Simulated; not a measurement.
# YVO4 (I4_1/amd), small polaron or free electron

Aim: find out whether an added electron stays on one Y atom in YVO4 (I4_1/amd) by distorting the lattice there, how its energy compares with the band edge, and how the answer depends on the level of theory. The model is a cell of 48 host atoms.

Main program and level: unnamed code; plane-wave PAW DFT, HSE06 form with 0.35 exact exchange; relaxation of all atoms of a supercell at fixed charge in a uniform background; PAW set soft_1.

This is a report of a sequence of runs, with most program output left out.

In doubt: where a d or f shell is part filled, a hybrid can land on a higher state (steps 2, 4), so the values of those runs are not to be relied on.

### Step 1. Starting point

The cell holds 48 atoms: 8 Y, 8 V and 32 O. Its edges and angles: a = 9.458 Å, b = 9.458 Å, c = 10.053 Å, α = 57.9°, β = 57.9°, γ = 64.2°. It derives from YVO4 (space group I4_1/amd). Nearest the centre at fractional (0.500, 0.500, 0.500): Y3 at 0.00 Å, O30 at 2.49 Å, O47 at 2.49 Å, O19 at 2.49 Å, O34 at 2.49 Å, O42 at 2.62 Å, O37 at 2.62 Å, O27 at 2.62 Å. The cell carries charge −1.

The host's dielectric constants go in as inputs: (4.01, 4.01, 4.89) for the electrons alone, (9.78, 9.78, 15.47) with the ions, computed on the host (DFPT, PBEsol).

The cell's shortest repeat is 9.5 Å.

The centre named in tables marks the trial (one Y atom), and distances without another origin count from it. The distances above are those of the displaced start.

### Step 2. Relaxation with the electron, HSE06 (α = 0.35)

Semilocal functionals spread an added carrier through self-interaction, so the relaxation is made with exact exchange mixed in. The share of exact exchange was chosen, not fitted; 1/ε∞ of the host is 0.23. A carrier doesn't trap itself from the perfect lattice, where equivalent sites compete, so the atoms around the trial site start displaced and the spin starts there. The total moment is locked to that of one carrier.

qm1_M1_trap.hrelax/input.yaml reads:

```yaml
crystal:
  lattice:
    - [0.0, 7.10835793, 6.23950391]
    - [7.10835793, 0.0, 6.23950391]
    - [7.10835793, 7.10835793, 0.0]
  atoms:
    - { symbol: "Y", position: [0.0, 0.0, 0.0] }
    - { symbol: "Y", position: [0.25, 0.25, 0.25] }
    - { symbol: "Y", position: [0.5, 0.5, 0.5], spin: 1.0 }
    - { symbol: "Y", position: [0.75, 0.75, 0.75] }
    - { symbol: "Y", position: [0.125, 0.625, 0.875] }
    - { symbol: "Y", position: [0.375, 0.875, 0.125] }
    - { symbol: "Y", position: [0.625, 0.125, 0.375] }
    - { symbol: "Y", position: [0.875, 0.375, 0.625] }
    - { symbol: V, position: [0.0, 0.0, 0.5] }
    - { symbol: V, position: [0.25, 0.25, 0.75] }
    - { symbol: V, position: [0.5, 0.5, 0.0] }
    - { symbol: V, position: [0.75, 0.75, 0.25] }
    - { symbol: V, position: [0.125, 0.625, 0.375] }
    - { symbol: V, position: [0.375, 0.875, 0.625] }
    - { symbol: V, position: [0.625, 0.125, 0.875] }
    - { symbol: V, position: [0.875, 0.375, 0.125] }
[... 28 atom lines left out ...]
    - { symbol: O, position: [0.120087, 0.804709, 0.195291] }
    - { symbol: O, position: [0.370087, 0.054709, 0.445291] }
    - { symbol: O, position: [0.630588, 0.287636, 0.712364] }
    - { symbol: O, position: [0.870087, 0.554709, 0.945291] }
  host:
    repeats: [1, 1, 1]
    atoms:
      - { symbol: "Y", position: [0.0, 0.0, 0.0] }
      - { symbol: "Y", position: [0.25, 0.25, 0.25] }
      # ... 46 more atoms of the perfect host
total_charge: -1
basis:
  ecutwfc: 420
  xc_grid: 2
hamiltonian:
  xc: { preset: hse06, exx: 0.35 }
  pseudopotentials: { kind: paw, paw: { folder: soft_1 } }
kpoints:
  mp_grid: { grid: [1, 1, 1] }
magnetization:
  spin_polarized: true
  initial_magnetization: 1
  spin_locking: { lock_magnetization: hard }
scf:
  occupations: { method: fixed }
  max_iter: 80
output:
  forces: true
  charged_corrections:
    epsilon: [4.01, 4.01, 4.89]
    static_epsilon: [9.78, 9.78, 15.47]
    defect_position: [0.5, 0.5, 0.5]
relax:
  f_tol: 0.03
  max_steps: 45
  random_displacement: { amplitude: 0.02, seed: 1835 }
checkpoint:
  write: "../qm1_M1_trap.hrelax.run"
  compress: false
  write_wavefunctions: true
  write_every: 100000
```

On the command line:

```bash
$ dft run input.yaml --threads 8 --pin off --max-ram 17899MiB --backend cpu --events-out ev --progress --plain --runs-dir out
```

Elapsed: 13 min, on 8 threads of Arm Neoverse V2, shared host; peak memory 2.4 GiB; 1.6 h of CPU time.

The steps of the relaxation:

```tsv
step	energy less that of the first step (eV)	largest force component (eV/Å)
1	0.0000	8.7482
2	-4.3895	3.1190
3	-4.8718	1.3242
4	-5.1135	0.5658
5	-4.6657	1.6150
6	-5.2021	0.2227
7	-5.2113	0.0792
8	-5.2137	0.0226
```

Relaxation step 5 was tried and not accepted.

The atoms that moved most (Å, from the sites as typed, ahead of the random displacement):

```tsv
atom	dx	dy	dz	length
O42	0.111	0.000	0.262	0.285
O37	-0.109	-0.001	0.262	0.284
O30	-0.188	-0.001	0.031	0.190
O19	0.187	0.000	0.029	0.190
O24	0.000	-0.110	-0.141	0.179
O27	0.000	0.110	-0.141	0.178
O47	0.000	-0.159	0.045	0.165
O34	-0.001	0.159	0.044	0.165
```

The moves above count from the input, in which the atoms at the trial site were already displaced.

The atoms nearest to the centre after the run:

```tsv
atom	distance (Å)
Y3	0.026
O19	2.313
O30	2.315
O34	2.325
O47	2.326
O42	2.336
O37	2.338
O27	2.438
O24	2.438
```

Largest moments: 0.72 μB on V10, 0.00 μB on V15 and 0.00 μB on V13. The sizes of the moments in the atoms' spheres add to about 0.8 μB, shared by 1.1 atoms in effect, 95 % of it within 3.2 Å of the largest: the carrier is localised, 3.1 Å from the trial site.

### Step 3. The states that it is compared with

Its energy has a meaning only beside the cell without the carrier and the carrier left in the undistorted cell, under the same functional.

Times on 8 threads of Arm Neoverse V2, shared host:

```tsv
charge	start	kind	largest moment on one atom (μB)	time
0	ideal sites	relaxation	-	2 min
−1	the relaxed neutral cell	single point	0.10	1.9 min
```

Distances from V10, which holds the largest moment, without and with the electron:

```tsv
atom	without (Å)	with (Å)	change (Å)
O25	1.69	1.77	0.08
O42	1.69	1.77	0.08
O22	1.69	1.77	0.08
O37	1.69	1.77	0.08
```

Among the unlike neighbours of V10, the distance changes most, or as much as any, to O25, from 1.69 to 1.77 Å.

### Step 4. States in the gap, HSE06 (α = 0.35)

A single point on the relaxed atoms asks for the levels and how far each is spread.

qm1_M1_trap.hyb/input.yaml reads:

```yaml
crystal:
  checkpoint: "../qm1_M1_trap.hrelax.run"
  host: checkpoint
total_charge: -1
basis:
  ecutwfc: 420
  xc_grid: 2
hamiltonian:
  xc: { preset: hse06, exx: 0.35 }
  pseudopotentials: { kind: paw, paw: { folder: soft_1 } }
kpoints:
  mp_grid: { grid: [1, 1, 1] }
magnetization:
  spin_polarized: true
  initial_magnetization: 1
  spin_locking: { lock_magnetization: hard }
scf:
  occupations: { method: fixed }
  max_iter: 80
output:
  forces: true
  charged_corrections:
    epsilon: [4.01, 4.01, 4.89]
    static_epsilon: [9.78, 9.78, 15.47]
    defect_position: [0.5, 0.5, 0.5]
  eigenvalues: true
  eigenstates: { localisation: true }
  populations: true
  efg: {}
  write_density: true
  write_potential: true
  volumetric_format: npy
checkpoint:
  read: "../qm1_M1_trap.hrelax.run"
  write: "../qm1_M1_trap.hyb.run"
  compress: false
  write_wavefunctions: true
  write_every: 100000
```

It took 78 s on 8 threads; peak memory 2.2 GiB.

States next to the filling edge at the first k-point, on the run's own zero (eigenstates.tsv). The participation number counts the atoms that a state is spread over, of 48; bands count from 0.

```tsv
spin	band	energy (eV)	occupation	participation	largest share on	share
down	186	4.598	1.00	9.2	O22	0.21
down	187	4.599	1.00	9.2	O42	0.21
down	188	4.638	1.00	11.1	O22	0.19
down	189	4.640	1.00	11.1	O37	0.19
down	190	4.773	1.00	11.8	O24	0.14
down	191	5.064	1.00	7.7	O22	0.18
down	192	10.301	0.00	16.1	V9	0.11
down	193	11.015	0.00	5.2	V9	0.30
down	194	11.107	0.00	4.9	V11	0.32
down	195	11.115	0.00	7.7	V9	0.24
down	196	11.127	0.00	11.8	V16	0.12
up	187	4.583	1.00	14.5	O37	0.14
up	188	4.625	1.00	13.3	O22	0.14
up	189	4.625	1.00	13.3	O42	0.15
up	190	4.756	1.00	11.3	O24	0.14
up	191	4.953	1.00	11.2	O22	0.14
up	192	7.628	1.00	2.8	V10	0.57
up	193	10.361	0.00	16.3	V9	0.11
up	194	11.011	0.00	5.2	V9	0.30
up	195	11.097	0.00	4.6	V9	0.33
up	196	11.104	0.00	4.9	V11	0.32
up	197	11.122	0.00	8.9	V16	0.17
```

Under HSE06 form with 0.35 exact exchange at the zone centre alone, the highest filled state is spin up, spread over 3 of 48 atoms, and the lowest empty one, 2.67 eV above it, is spin down, spread over 16 of 48 atoms.

Löwdin populations of the atoms near the centre, and their excess over far atoms of the same element, which can also hold differences between inequivalent host sites (the log counts sites from 0):

```tsv
atom	distance from the centre (Å)	electrons	excess
Y3	0.03	9.696	0.013
O19	2.31	6.696	-0.022
O30	2.32	6.696	-0.022
O34	2.33	6.703	-0.015
O47	2.33	6.703	-0.015
O42	2.34	6.784	0.066
O37	2.34	6.784	0.066
O27	2.44	6.724	0.006
```

The largest moments in the atoms' spheres: V10 0.72, V15 0.00, V13 0.00, V16 0.00, V14 0.00, V9 0.00 μB.

Contact couplings A = (2/3) μ0 ge μB gN μN ρs / (2S h), for each element's most abundant magnetic isotope:

```tsv
atom	isotope	distance from the centre (Å)	contact spin density (e/Å³)	A (MHz)
V10	51V	3.12	-1.06	-184.2
O25	17O	4.50	-0.0411	3.7
O37	17O	2.34	-0.0411	3.7
O22	17O	4.50	-0.0410	3.7
O42	17O	2.34	-0.0407	3.7
Y1	89Y	6.21	-0.0612	2.0
Y3	89Y	0.03	-0.0610	2.0
Y7	89Y	3.83	-0.0385	1.3
Y6	89Y	3.93	-0.0383	1.2
Y8	89Y	3.93	-0.0382	1.2
```

Spin density in the ac plane at fractional y = 0.500, through the centre, with atoms of Y and V and O within 0.45 Å of it.

Values in units of 1e-2 e/Å³, 13 rows by 16 columns, each cell a mean:
```
 0.0  0.0  0.0  0.0  0.0 -0.1  0.0  0.1  0.3  0.0  0.0  0.0  0.0  0.0  0.0  0.0
 0.0  0.0  0.0  0.1  0.1  0.0  0.0  0.0  0.0  0.0  0.0  0.0  0.0  0.0  0.0  0.0
 0.0  0.0  0.1 -0.3  0.0  0.1  0.0  0.0  0.0  0.0 -0.1 -0.1  0.0  0.0  0.0  0.0
 0.0  0.0  0.2  1.4 -0.4 -0.1  0.1  0.0  0.0  0.0  0.0  0.0  0.0  0.0  0.0  0.0
 0.0  0.0  0.0  0.2  0.4 -0.1  0.0  0.1  0.0  0.0  0.0  0.0  0.0  0.0  0.0  0.0
 0.0  0.0  0.0  0.0  0.0  0.0  0.0  0.0  0.1  0.0  0.0  0.0  0.0  0.0  0.0  0.0
 0.0  0.0  0.0  0.0  0.0  0.0  0.0  0.0  0.0  0.0  0.0  0.0  0.0  0.0  0.0  0.0
 0.0  0.0  0.0  0.0  0.0  0.0  0.0  0.1  0.1  0.0  0.0  0.0  0.0  0.0  0.0  0.0
 0.0  0.0  0.0  0.0  0.0  0.0  0.0  0.0  0.0  0.0  0.0  0.0  0.0  0.0  0.0  0.0
 0.0  0.0  0.0  0.0  0.0  0.0  0.0  0.0  0.0  0.0  0.0  0.0  0.0  0.0  0.0  0.0
 0.0  0.0  0.0  0.0  0.0  0.0  0.0  0.0  0.0  0.0  0.0  0.0  0.0  0.0  0.0  0.0
 0.0  0.0  0.0  0.0  0.0  0.0  0.0  0.1  0.1  0.0  0.0  0.0  0.0  0.0  0.0  0.0
 0.0  0.0  0.0  0.0  0.0 -0.1  0.0  0.2  0.3  0.0  0.0  0.0  0.0  0.0  0.0  0.0
```
Columns run along a (9.5 Å), rows up along c (10.1 Å). Atoms in or near the plane, at fractional coordinates: Y at (0.50, 0.50), V at (0.50, 0.00), O at (0.32, 0.00), O at (0.13, 0.37), O at (0.68, 0.82), O at (0.87, 0.94).

Valence density in the ac plane at fractional y = 0.500, through the centre, with atoms of Y and V and O within 0.45 Å of it. It is the smooth field of the valence electrons, not physical close to the nuclei.

Values in units of 1e0 e/Å³, 13 rows by 16 columns, each cell a mean:
```
0.2 0.3 0.5 0.3 1.0 3.9 2.0 2.5 7.3 2.5 0.3 0.1 0.2 1.4 3.1 1.0
0.2 0.1 0.4 0.4 0.1 0.2 0.3 0.2 0.3 1.4 3.5 1.5 0.2 0.1 0.5 0.5
0.0 0.1 0.4 0.9 0.4 0.1 0.0 0.0 0.0 0.4 3.8 4.9 0.8 0.1 0.0 0.0
0.0 0.0 0.3 1.8 1.8 0.4 0.1 0.0 0.0 0.0 0.2 0.8 0.5 0.1 0.1 0.1
0.1 0.0 0.1 0.3 0.7 0.4 0.3 0.2 0.1 0.0 0.0 0.1 0.2 0.2 0.2 0.2
0.2 0.1 0.0 0.1 0.1 0.2 1.1 2.5 1.5 0.2 0.1 0.2 0.3 0.4 0.3 0.3
0.2 0.3 0.2 0.1 0.2 0.2 0.7 2.8 3.2 1.6 0.3 0.8 1.3 0.5 0.2 0.1
0.5 1.5 1.0 0.3 0.2 0.3 0.2 0.5 1.6 1.2 0.2 0.3 1.1 0.8 0.2 0.1
0.2 1.7 2.6 0.7 0.1 0.1 0.1 0.1 0.1 0.2 0.2 0.1 0.1 0.2 0.1 0.0
0.0 0.2 0.5 0.4 0.1 0.0 0.0 0.0 0.0 0.1 0.3 0.3 0.1 0.0 0.0 0.0
0.1 0.0 0.0 0.1 0.1 0.0 0.1 0.1 0.0 0.0 0.1 0.2 0.2 0.1 0.1 0.1
0.2 0.1 0.1 0.3 0.6 0.4 0.4 0.9 0.3 0.1 0.0 0.1 0.2 0.3 0.2 0.2
0.2 0.3 0.1 0.4 3.4 4.6 1.7 8.2 7.7 0.8 0.1 0.1 0.4 1.5 1.2 0.3
```
Columns run along a (9.5 Å), rows up along c (10.1 Å). Atoms in or near the plane, at fractional coordinates: Y at (0.50, 0.50), V at (0.50, 0.00), O at (0.32, 0.00), O at (0.13, 0.37), O at (0.68, 0.82), O at (0.87, 0.94).

Electrostatic potential energy in the ac plane at fractional y = 0.500, through the centre, with atoms of Y and V and O within 0.45 Å of it. With pseudopotentials it is smooth inside the atoms' cores, unlike the true potential.

Values in eV, 13 rows by 16 columns, each cell a mean:
```
  7   0  -5   2   0 -21 -13 -19 -33 -25   5  11  12  -4 -24   1
 11   6  -2  -2   6  11  12  10   2  -8 -22  -2  12  12   9  10
 13  12   9   1   8  11  13  13  13   9 -20 -29   4  12  13  13
 13  13  12 -10 -11  11  12  12  13  13  11   3   7  10  12  13
 13  13  13  12   6   8   3   2   8  12  12   9   4   2   7  11
 10  10  11  12  12   6 -19 -32 -21   2  11  10   5  -2  -1   6
  8   5   4   9  12  10  -8 -34 -36 -24   6   6  -4   5   4   6
  9  -7  -6   4  10  12   9  -4 -22 -19   3  10   0   6  11  11
 12  -8 -21   4  10  12  13  12   8   7   8  11  13  13  13  13
 13  13   8  11  12  12  13  13  13  13  12  11  12  12  13  13
 13  13  12  12  12  11  10  11  13  13  13  11   9   9  11  13
 11  12  12  12   8   7  -3 -10   2  11  12  11   6   1   5  10
  8   6   7   9 -22 -25 -18 -35 -32  -7  10  12   9  -7  -5   7
```
Columns run along a (9.5 Å; values clipped at the 3rd and 97th percentile), rows up along c (10.1 Å). Atoms in or near the plane, at fractional coordinates: Y at (0.50, 0.50), V at (0.50, 0.00), O at (0.32, 0.00), O at (0.13, 0.37), O at (0.68, 0.82), O at (0.87, 0.94).

Uncorrected and at zero smearing, the relaxed cell lies 0.60 eV below the carrier in the undistorted cell.

This is not yet the binding energy: the image correction is missing, and with exact exchange at one k-point the spread carrier of the reference is itself shifted by a finite-cell term.

### Step 5. Placing the level against the band edges

A charged cell interacts with its images and has another zero of potential than the host, so place-levels corrects and aligns it with a run of the defect-free crystal.

levels.hyb.yaml reads:

```yaml
host:
  run: host.hyb.run
states: [qm1_M1_trap.hyb.run, q0_ideal.hyb.run]
geometry_from:
  qm1_M1_trap.hyb.run: qm1_M1_trap.hrelax.run
  q0_ideal.hyb.run: q0_ideal.hrelax.run
  host.hyb.run: host.hrelax.run
chemical_potentials: {}
```

On the command line:

```bash
$ dft place-levels levels.hyb.yaml -- --threads 8 --pin off --max-ram 17899MiB
```

The job ended after 0.94 s (8 threads).

Counted from the neutral cell, this state lies 0.76 eV below a free electron at the conduction bottom.

### Step 6. Koopmans check

With the atoms held, the electron is taken out again. If the energy is linear in the filling of the trapped state, its one-particle level equals the difference of the two total energies; the miss tells whether the cure for self-interaction is too weak or too strong.

vertical.hyb.yaml reads:

```yaml
host:
  run: host.hyb.run
states: [qm1_M1_trap.hyb.run, q0_ideal.hyb.run]
geometry_from:
  qm1_M1_trap.hyb.run: qm1_M1_trap.hrelax.run
  q0_ideal.hyb.run: q0_ideal.hrelax.run
  host.hyb.run: host.hrelax.run
  qm1_M1_trap.hyb.at_q0.run: qm1_M1_trap.hrelax.run
chemical_potentials: {}
epsilon: [4.01, 4.01, 4.89]
static_epsilon: [9.78, 9.78, 15.47]
vertical:
  - { from: qm1_M1_trap.hyb.run, to: qm1_M1_trap.hyb.at_q0.run, alignment: { sites: { defect_position: [0.5, 0.5, 0.5] } } }
```

On the command line:

```bash
$ dft place-levels vertical.hyb.yaml -- --threads 8 --pin off --max-ram 17899MiB
```

It took 0.99 s on 8 threads.

For the trial state:

```tsv
vertical level from total energies (eV)	its correction (eV)	one-particle level at charge −1 (eV)	at charge 0 (eV)
3.43	-0.11	3.13	3.99
```

All above the valence top and corrected for the images. The level at charge −1 misses the vertical level by 0.30 eV, less than the image corrections that enter it (0.37 eV on the one-particle level, -0.11 eV on the vertical one), so the test is rough.

### Step 7. Relaxing again with PBEsol

As a control, the same structure relaxes without exact exchange or U. The start is the structure of HSE06 (α = 0.35).

qm1_M1_trap.semirelax/input.yaml reads:

```yaml
crystal:
  checkpoint: "../qm1_M1_trap.hrelax.run"
  host: checkpoint
total_charge: -1
basis:
  ecutwfc: 420
  xc_grid: 2
hamiltonian:
  xc: pbesol
  pseudopotentials: { kind: paw, paw: { folder: soft_1 }, xc_functional: pbe }
kpoints:
  mp_grid: { grid: [1, 1, 1] }
magnetization:
  spin_polarized: true
  initial_magnetization: 1
  spin_locking: { lock_magnetization: hard }
scf:
  occupations: { method: fermi_dirac, width: 0.01 }
  max_iter: 80
output:
  forces: true
  charged_corrections:
    epsilon: [4.01, 4.01, 4.89]
    static_epsilon: [9.78, 9.78, 15.47]
    defect_position: [0.5, 0.5, 0.5]
relax:
  f_tol: 0.02
  max_steps: 60
  escape_saddle: false
checkpoint:
  read: "../qm1_M1_trap.hrelax.run"
  write: "../qm1_M1_trap.semirelax.run"
  compress: false
  write_wavefunctions: true
  write_every: 100000
```

On the command line:

```bash
$ dft run input.yaml --threads 8 --pin off --max-ram 17899MiB --backend cpu --events-out ev --progress --plain --runs-dir out
```

It took 20 s on 8 threads; peak memory 1.3 GiB; 2.4 min of CPU time.

The relaxation took 4 steps and gained 0.70 eV, a gain that holds the host's own adjustment to the other functional too.

From the single point at the end of this step. The sizes of the moments in the atoms' spheres add to about 0.9 μB, shared by about 14 atoms in effect: the carrier has spread out.

No level is given here: the program refused to align this charged cell with the host.

### Step 8. All levels of theory side by side

```tsv
level of theory	atoms	gap (eV)	atoms that share the moment	localised	energy against the free electron (eV)	Koopmans miss (eV)	time for the trial state
HSE06 (α = 0.35) †	relaxed	5.35	1.1	yes	-0.76	-0.30	14 min
PBEsol	relaxed	-	about 14	no	-	-	27 s
```

† Here where a d or f shell is part filled, a hybrid can land on a higher state, so a lower state with the carrier may exist.

### Step 9. Summary of results

| Item | Value |
| --- | --- |
| carrier localised (PBEsol) | no |
| state found, lowest state in doubt (HSE06 (α = 0.35)) | localised |

What this shows: With HSE06 (α = 0.35) the electron is localised, mostly on V10, and lies 0.76 eV below the free carrier: a stable small polaron at this level. That is 3.1 Å from the trial site: the carrier left it and was trapped elsewhere. Where a d or f shell is part filled, a hybrid can land on a higher state, so a lower state with the carrier may exist; the numbers describe the state found. Among the unlike neighbours of V10, the distance changes most, or as much as any, to O25, from 1.69 to 1.77 Å (HSE06 (α = 0.35)). The answer hangs on the method: localised after relaxing with HSE06 (α = 0.35), spread with PBEsol. Semilocal functionals favour spread carriers, so their answer alone decides nothing. The Koopmans misses (0.30 eV with HSE06 (α = 0.35)) allow no firm verdict on self-interaction, since the alignment is centred on the trial site, which the carrier left. A relaxation step took 95 s with HSE06 (α = 0.35) and 5 s with PBEsol. Band edges are read at the supercell's zone centre, where a test without exact exchange finds the host's gap within 0.05 eV of that on a dense mesh. The point with the carrier in the undistorted cell ran without the search for lower states. One trial site was relaxed, so another site or form can lie lower. Limits: sampling at the zone centre alone can move energies of charged and open-shell states by tenths of an eV or more in cells of this size.

[Logs are printed without paths, hosts, clocks, repeated set-up lines and the standing remarks that a program may print on its own settings, such as how far it seeks lower states.]

[Hosts, paths, dates, database ids (printed as entryN), source tags and the programs' standing remarks are cut or masked in the printed files.]

[For some hosts the program warned that the k-mesh of the response run may be too coarse for force constants and the static dielectric constant; such warnings are not shown here.]
